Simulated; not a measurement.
# Angle-resolved view of monolayer H-MoTe2, part 2 of 3

How far below the vacuum do the levels of monolayer H-MoTe2 lie, and where along the normal do they sit? Spin–orbit coupling is left out of the bands unless a step names it.

From the literature, measured:
- Band energy, valence band maximum at K minus valence band top at Gamma: 0.615 eV (ARPES (He I, 21.2 eV); pristine exfoliated monolayer, measured at 30-40 K). “Direct Measurement of the Electronic Structure and band gap nature of atomic-layer-thick 2H-MoTe2”, 2020, arxiv:2001.05894.

DFT, LDA, plane-wave PAW, default files, scalar-relativistic.

So far, gap on the k-mesh (eV): step 2 (the crystal that the slab is cut from) 1.02.

### 4. Bands by layer

The main run: bands along the zone's path, the projected DOS and the planar potential.

The input, input.yaml:

```yaml
crystal:
  lattice:
    - [3.5603917377, 0.0, 0.0]
    - [-1.7801958688, 3.0833896923, 0.0]
    - [0.0, 0.0, 18.5794796398]
  atoms:
    - { symbol: Te, position: [0.3333333333, 0.6666666667, 0.5942463585] }
    - { symbol: Mo, position: [0.6666666667, 0.3333333333, 0.5000158973] }
    - { symbol: Te, position: [0.3333333333, 0.6666666667, 0.4057860592] }
kpoints:
  mp_grid: { grid: [12, 12, 1] }
scf:
  occupations: { method: fermi_dirac, width: 0.02 }
  n_extra_bands: 8
hamiltonian:
  xc: lda
  pseudopotentials: { kind: paw }
output:
  forces: true
  write_potential: true
  volumetric_format: []
  efg: { contact_densities: true }
  dos:
    projected: true
    de: 0.05
    e_range: [-30, 12]
    method: { smearing: { sigma: 0.12, scheme: gaussian } }
  eigenstates:
    kpoints:
      - [0.33333333, 0.33333333, 0.0]
      - [0.31666667, 0.31666667, 0.0]
      - [0.3, 0.3, 0.0]
      - [0.28333333, 0.28333333, 0.0]
      - [0.26666667, 0.26666667, 0.0]
      - [0.25, 0.25, 0.0]
      # [... 40 more points ...]
      - [0.36666667, 0.26666667, 0.0]
      - [0.35, 0.3, 0.0]
    e_range: [-8.0, 6.0]
    unfold:
      supercell_matrix: [[1, 0, 0], [0, 1, 0], [0, 0, 1]]
      layers:
        axis: 3
        edges: [0.18838, 0.427765, 0.45186, 0.54814, 0.572235, 0.81162]
```

Command:

```console
$ dft run input.yaml --threads 2 --pin off --max-ram 4096MiB --backend cpu --events-out ev --progress --plain --runs-dir out
```

Numbers of over 12 decimals in the logs are rounded to 6 here.

What it wrote:

```text
Warning: the atoms were moved onto the symmetric positions of the space group found under crystal.symmetry.tolerance 1.0e-5 (fractional; no operation is sought that the atoms, as they stand in a round, miss by more than twice it, and no atom is moved by as much as it), and the run uses the moved positions. Before a round's move an operation carried an atom to 7.72e-6 Å from where it should land, the largest such dist [...]
[...]
Crystal: 3 atoms, lattice volume = 203.967 Å³
Basis set: ecut = 420 eV, 3945 PW (Γ)
Bands: 31, of which v1, the nominal top of the filled ones, is band 23 counted from 1 (22 counted from 0)
Symmetry: 12 space group operations
[...]
k-points: 19 of 144 (time reversal used)
[...]
SCF iter   1: F=—  HF=-18497.917883 eV  |F-HF|=—  |Δ(HF+E_count)|=         —  Δρ=4.33e-3  dr2=1.65e-2  ethr=1.77e-3  ⟨swp⟩=10.2  Hψ=3142  notcnv=0  defer=1
[...]
SCF iter   7: F=-18497.917020 eV  HF=-18497.917020 eV  |F-HF|=5.57e-9  |Δ(HF+E_count)|=   4.08e-7  Δρ=3.79e-6  dr2=4.67e-8  ethr=2.17e-10  ⟨swp⟩=18.6  Hψ=4691  notcnv=0
SCF 1 converged in 7 iterations: F = -18497.917020 eV  dr2 = 4.67e-8
[...]
SCF converged after 7 iterations
Free energy (F): -18497.917020 eV
[...]
Internal energy: -18497.917020 eV  (E = F + TS)
E sigma→0 (E₀):  -18497.917020 eV
Fermi energy:    1.549661 eV
[...]
--- Forces (eV/Å), atoms counted from 1 ---
  atom   1  Te     0.00000000     0.00000000     0.12886953
  atom   2  Mo     0.00000000    -0.00000000     0.00000000
  atom   3  Te     0.00000000     0.00000000    -0.12886953
  max |Σ_I F_I| component: 4.63e-18 eV/Å
[...]
atom   1  Te V_zz =   -21.883508   η = 0.0000   by run symmetry: allowed
            electrostatic potential = -8639.337368 V   contact ρ = 1462961.476334 e/Å³
  atom   2  Mo V_zz =    -8.555781   η = 0.0000   by run symmetry: allowed
            electrostatic potential = -6342.059132 V   contact ρ = 592701.353787 e/Å³
  atom   3  Te V_zz =   -21.883508   η = 0.0000   by run symmetry: allowed
            electrostatic potential = -8639.337368 V   contact ρ = 1462961.476334 e/Å³
--- Band table (eV; the first three rows and the last of 19) ---
  k-point 0: bands = [... 19 lower, -0.4109, 0.0980, 0.0980, 0.7950, 4.1696, 4.1696, 4.5061, 4.5061, ... 4 higher]
  k-point 1: bands = [... 19 lower, -0.6725, -0.0287, 0.2978, 0.7748, 3.7943, 3.9666, 4.2656, 4.2991, ... 4 higher]
  k-point 2: bands = [... 19 lower, -0.4488, -0.3396, 0.3761, 0.6561, 3.1572, 3.3170, 3.8179, 4.4816, ... 4 higher]
  k-point 18: bands = [... 19 lower, -1.8538, -1.7295, -0.4948, 1.0502, 2.0490, 3.1682, 3.6547, 5.2372, ... 4 higher]
```

The job ended after 18 s (2 threads of Arm Neoverse V2, shared host; peak memory 0.53 GiB).

Numbers from this step:

| Quantity | Value |
| --- | --- |
| free energy | -18497.9170 eV |
| Fermi energy | 1.550 eV |
| symmetry operations | 12 |
| gap on the k-mesh | 0.9988 eV |
| share of occupied states in no projected shell | 0.0106 of the occupied states in the window |
| upper vacuum level less the lowest empty level (Kohn–Sham affinity) | 4.270 eV |

A(k,E), total over k along the path and E. Zero: valence-band maximum.

Ten even steps from '0' (0.01 eV⁻¹) to '9' (4.17 eV⁻¹), each cell a mean:
```
333210000001110000122356532333
000123333336874333321244642000
000000001489789520013210022000
444321125740003756520000002554
334445786200000144443233333223
113454320000000001234544443311
320000000000000000000000000123
100000000000000000000000000001
333221113333333321000123333333
000146665445555556566655310000
123321233445654455655433453211
321013225689998534321111123123
000232344531113541023333323200
778743443100000035200001123577
133347420000000002564333333331
411231210000000000123200000014
766433233200000133332233333467
011100000133333200002311123310
000000000000000000000023320000
000000000000000000000000000000
000000000000000000000000000000
000000000000000000000000000000
```
Columns: k along the path (Å⁻¹) from 0 to 2.78; rows upwards: E (eV) from -7.20 to 4.23.

A(k,E), top over k along the path and E. Zero: valence-band maximum.

Values in eV⁻¹, 12 rows by 16 columns, each cell a mean:
```
0.12 0.16 0.20 0.23 0.24 0.20 0.52 0.30 0.22 0.26 0.26 0.35 0.61 0.43 0.17 0.13
0.10 0.06 0.06 0.06 0.26 0.84 0.72 0.88 0.55 0.21 0.19 0.16 0.07 0.18 0.18 0.10
0.22 0.28 0.32 0.46 0.49 0.13 0.03 0.05 0.31 0.44 0.32 0.18 0.09 0.09 0.15 0.22
0.04 0.04 0.08 0.08 0.03 0.02 0.02 0.02 0.03 0.04 0.04 0.05 0.05 0.04 0.04 0.04
0.08 0.09 0.10 0.13 0.24 0.19 0.16 0.17 0.18 0.08 0.04 0.14 0.24 0.15 0.10 0.08
0.11 0.25 0.34 0.40 0.31 0.33 0.36 0.33 0.40 0.53 0.54 0.45 0.37 0.38 0.20 0.10
0.20 0.11 0.25 0.24 0.34 0.37 0.31 0.35 0.32 0.18 0.18 0.20 0.20 0.24 0.29 0.21
0.62 0.73 0.50 0.46 0.21 0.03 0.02 0.02 0.11 0.36 0.22 0.19 0.21 0.30 0.55 0.62
0.45 0.27 0.35 0.25 0.10 0.02 0.01 0.02 0.04 0.19 0.41 0.36 0.22 0.20 0.18 0.43
0.32 0.29 0.13 0.04 0.13 0.20 0.20 0.20 0.18 0.07 0.13 0.28 0.33 0.39 0.42 0.33
0.01 0.01 0.01 0.01 0.01 0.01 0.01 0.01 0.01 0.01 0.01 0.03 0.13 0.08 0.02 0.02
0.01 0.01 0.00 0.00 0.00 0.00 0.00 0.00 0.00 0.00 0.00 0.01 0.01 0.01 0.01 0.01
```
Columns: k along the path (Å⁻¹) from 0 to 2.78; rows upwards: E (eV) from -7.20 to 4.23.

A(k,E), middle over k along the path and E. Zero: valence-band maximum.

Ten even steps from '0' (0.01 eV⁻¹) to '9' (2.50 eV⁻¹), each cell a mean:
```
333210000000000000011234322333
000122222112331122111233431000
100000000244334210012200021001
554221113420001434420000002555
224545664100000033343344455222
124564310000000001234666655421
431000000000000000000000000134
110000000000000000000000000011
444321112233333210000011234444
000134443234543234455544200000
011110133344544454433222231110
110002125689998533311000011112
000111233531113531012222211100
334322233100000033100000011233
011124310000000001332233332210
100111100000000000111100000001
222222122100000122221000111122
000000000122222100001100001100
000000000000000000000011100000
000000000000000000000000000000
000000000000000000000000000000
000000000000000000000000000000
```
Columns: k along the path (Å⁻¹) from 0 to 2.78; rows upwards: E (eV) from -7.20 to 4.23.

Peaks of A(k,E) at the labelled points: for each region the eleven nearest the zero at most, each over 6 % of that point's highest, and the highest may be left out; weight and spread sum the levels within three half widths or 0.3 eV, so near peaks share levels. Peaks of the spectral function, the first 40 of 84 rows:

```
point  weight on  E (eV)  A (1/eV)  weight near the peak  rms spread of levels (eV)
    K      total   -4.46     3.989                     2                      0.095
    K      total    -4.3      4.03                     2                      0.095
    K      total   -3.74     3.418                     1                          0
    K      total   -2.86     4.697                     2                      0.062
    K      total   -2.82     4.696                     2                      0.062
    K      total   -1.54     3.254                     1                          0
    K      total       0     3.257                     1                          0
    K      total       1     3.272                     1                          0
    K      total    2.12     3.366                     1                          0
    K      total     2.6     3.351                     1                          0
    K      total    4.18     3.249                     1                          0
    K        top   -4.46     0.998                 0.536                      0.095
    K        top    -4.3     1.151                 0.536                      0.095
    K        top   -3.74     0.929                 0.271                          0
    K        top    -2.8     1.551                 0.621                      0.061
    K        top   -1.54     0.793                 0.244                          0
    K        top       0     0.262                 0.079                          0
    K        top       1     0.096                 0.026                          0
    K        top    2.12     0.742                 0.228                          0
    K        top     2.6     0.309                 0.086                          0
    K        top    4.18     0.445                 0.135                          0
    K     middle   -4.46     1.123                 0.474                      0.091
    K     middle   -3.74     0.907                 0.266                          0
    K     middle    -2.9     1.616                 0.541                      0.042
    K     middle   -1.54     1.305                 0.401                          0
    K     middle       0     2.586                 0.799                          0
    K     middle       1     2.721                 0.838                          0
    K     middle    2.12     1.729                 0.502                          0
    K     middle     2.6     2.473                  0.75                          0
    K     middle    4.18     1.854                 0.573                          0
    Γ      total   -4.92       3.2                     1                          0
    Γ      total    -1.8     6.731                     2                          0
    Γ      total   -1.46     3.958                     1                          0
    Γ      total   -0.96     6.608                     2                          0
    Γ      total   -0.26     3.369                     1                          0
    Γ      total    3.12      6.93                     2                          0
    Γ      total    3.46     6.931                     2                          0
    Γ        top   -4.92     0.713                 0.223                          0
    Γ        top    -1.8     0.553                 0.144                          0
    Γ        top   -1.46     1.077                 0.317                          0
```

The DOS has structure finer than the step of the table below, so its rows give means over 1 eV, whole bins alone (the curve runs from -14.4 to 5.82 eV). Peaks (eV: height): total -3.3: 5.69, -1.3: 5.68, 1.7: 5.08, 2.3: 5.26; Te 5p -4.4: 2.72, -3.3: 3.45, -1.3: 3.35, -0.6: 2.29; Mo 4d -0.4: 2.42, 1.5: 3.35, 1.7: 3.40, 2.3: 2.53; Te 5s -10.8: 2.83, -3.3: 0.405; Mo 5s -12.0: 0.227, -3.3: 0.216, 4.4: 0.384, 5.0: 0.447.

* holds the states left over by the projection beside any projected weight of its own. Table of DOS by E, zero at the valence-band maximum; means over each step; values in states/eV/cell:

```
E (eV)    total    Te 5p   Mo 4d    Te 5s    Mo 5s   Mo 5p*    Te 4d
   -13   0.0729  0.00130  2.3e-4   0.0441   0.0272   5.5e-5   1.3e-6
   -12    0.701   0.0325  0.0102    0.483    0.171  0.00357   4.4e-5
   -11     2.32    0.102   0.164     1.94   0.0946   0.0190   2.6e-4
   -10    0.905   0.0121   0.132    0.757  0.00111  0.00256   7.2e-5
    -9        0        0       0        0        0        0        0
    -8        0        0       0        0        0        0        0
    -7        0        0       0        0        0        0        0
    -6  0.00250  0.00183  3.1e-4   4.8e-5   2.7e-4   3.2e-5   6.0e-7
    -5     1.26    0.855   0.250   0.0354   0.1000   0.0173   6.2e-4
    -4     2.07     1.38   0.567   0.0508   0.0358   0.0289   9.4e-4
    -3     3.17     1.95   0.907    0.163   0.0855   0.0527  0.00165
    -2     2.36     1.15    1.13   0.0289   0.0126   0.0330  0.00164
    -1     3.78     2.11    1.49   0.0800   0.0191   0.0757  0.00154
     0     1.37    0.445   0.873   0.0113   0.0111   0.0279   5.3e-4
     1    0.959    0.205   0.705  0.00431   0.0250   0.0196   2.7e-4
     2     3.76     1.29    2.19   0.0906   0.0474    0.148  0.00160
     3     1.59    0.867   0.587   0.0458  0.00221   0.0910   7.0e-4
     4     1.97    0.889   0.679   0.0691    0.123    0.207   7.5e-4
     5     1.45   0.0863  0.0346   0.0194    0.248     1.07   3.3e-4
```

This run's widths, added to any smearing of the DOS itself: Gaussian 0.45 eV, Lorentzian 0.1 eV plus 0.05 an eV of depth. Table of intensity by binding energy, zero at the valence-band maximum; values in % of the maximum within 13 eV:

```
binding energy (eV)  21.2 eV  60 eV  150 eV  1486.7 eV  8047.8 eV
                 -1     1.68   1.67    1.77       1.81       1.09
                  0     36.1   37.7    36.5       32.4       12.6
                  1     80.2   74.8    79.5       87.3       53.8
                  2     64.7   62.7    64.2       66.4       36.4
                  3     60.2   55.2    62.6       73.0       53.0
                  4     41.8   36.9    41.7       50.4       36.2
                  5     23.6   20.3    24.2       30.6       24.2
                  6     2.59   2.48    3.14       3.73       3.28
                  7     1.04   1.28    1.89       2.03       2.25
                  8    0.736   1.33    2.30       2.32       3.11
                  9    0.945   2.57    4.97       4.80       7.17
                 10     4.91   15.7    31.2       29.5       45.5
                 11     6.21   28.2    59.7       57.6       91.8
                 12        -   9.82    22.0       21.4       35.0
                 13        -   2.64    5.85       5.67       9.17
                 14        -  0.913    1.91       1.86       2.91
```

Maxima picked by a test of local sharpness, so broad peaks and shoulders can be missing; peaks within 0.45 eV of a curve's cut are left out. Valence peaks, by row:

```csv
photon energy (eV),binding energy (eV),height (% of the maximum within 13 eV),main shell,its share (%)
21.2,10.55,8.887,Mo 4d,84.66
21.2,4.351,53.34,Mo 4d,51.17
21.2,3.151,60.69,Mo 4d,53.78
21.2,2.451,71.6,Mo 4d,65.88
21.2,1.301,92.39,Mo 4d,63.83
21.2,0.5005,100,Mo 4d,75.27
60,10.65,32.21,Te 5s,70.77
60,4.351,46.9,Mo 4d,65.81
60,3.151,55.75,Mo 4d,66.21
60,2.401,68.34,Mo 4d,78.77
60,1.351,87.16,Mo 4d,77.12
60,0.5005,100,Mo 4d,85.11
150,10.7,66.37,Te 5s,86.28
150,4.351,53.04,Mo 4d,52.89
150,3.201,64.49,Mo 4d,51.66
150,2.451,71.15,Mo 4d,68.13
150,1.301,92.22,Mo 4d,65.71
150,0.5005,100,Mo 4d,77.35
1487,10.7,63.53,Te 5s,87.68
1487,4.351,64.36,Te 5p,63.34
1487,3.201,75.81,Te 5p,58.21
1487,2.551,76.82,Te 5p,52.66
1487,1.301,100,Te 5p,52.3
1487,0.5505,97.49,Mo 4d,55.92
8048,10.7,100,Te 5s,96.75
8048,4.351,46.3,Te 5p,83.41
8048,3.251,57.41,Te 5p,72.7
8048,1.251,61.14,Te 5p,81.49
```

From the valence-band maximum. Planar mean, electrostatic potential against z:

```
z (Å)  planar mean, electrostatic potential (eV)
    0                                       5.27
    1                                       5.27
    2                                       5.27
    3                                       5.27
    4                                       5.27
    5                                       5.21
    6                                       4.35
    7                                      -2.74
    8                                      -3.37
    9                                      -11.8
   10                                      -5.92
   11                                      0.566
   12                                      0.579
   13                                       4.99
   14                                       5.25
   15                                       5.27
   16                                       5.27
   17                                       5.27
   18                                       5.27
```

Shapes are the site's partial DOS without matrix elements, which overweights lines from ligand s bands. Intensity, Mo L-beta2 against emission energy less the core level's binding energy, zero at the valence-band maximum; read off at these points:

| emission energy less the core level's binding energy (eV) | intensity, Mo L-beta2 (% of the unpolarised maximum) |
| --- | --- |
| -14.00 | 2.23 |
| -13.50 | 2.68 |
| -13.00 | 3.34 |
| -12.50 | 4.33 |
| -12.00 | 5.80 |
| -11.50 | 7.81 |
| -11.00 | 9.90 |
| -10.50 | 10.8 |
| -10.00 | 9.88 |
| -9.50 | 8.22 |
| -9.00 | 7.12 |
| -8.50 | 6.80 |
| -8.00 | 7.12 |
| -7.50 | 8.03 |
| -7.00 | 9.65 |
| -6.50 | 12.3 |
| -6.00 | 16.7 |
| -5.50 | 23.7 |
| -5.00 | 34.0 |
| -4.50 | 45.3 |
| -4.00 | 54.4 |
| -3.50 | 63.9 |
| -3.00 | 75.0 |
| -2.50 | 85.7 |
| -2.00 | 93.6 |
| -1.50 | 98.9 |
| -1.18 | 100.0 |
| -1.00 | 99.4 |
| -0.50 | 91.4 |
| 0.00 | 69.1 |
| 0.50 | 44.2 |
| 1.00 | 28.0 |

Shapes are the site's partial DOS without matrix elements, which overweights lines from ligand s bands. Emission peaks, by row:

```csv
line,energy (eV),height (%)
Mo L-beta2,-10.5,10.84
Mo L-beta2,-1.201,100
```

[end of part 2 of 3]

[Logs are printed without paths, hosts, clocks, repeated set-up lines and the standing remarks that a program may print on its own settings, such as how far it seeks lower states.]

[Hosts, paths, dates, database ids (printed as entryN), source tags and the programs' standing remarks are cut or masked in the printed files.]

[Maps of the electrostatic potential energy from the program leave out the sawtooth potential of an applied field or a dipole correction, so their vacuum need not be flat; work functions include it.]
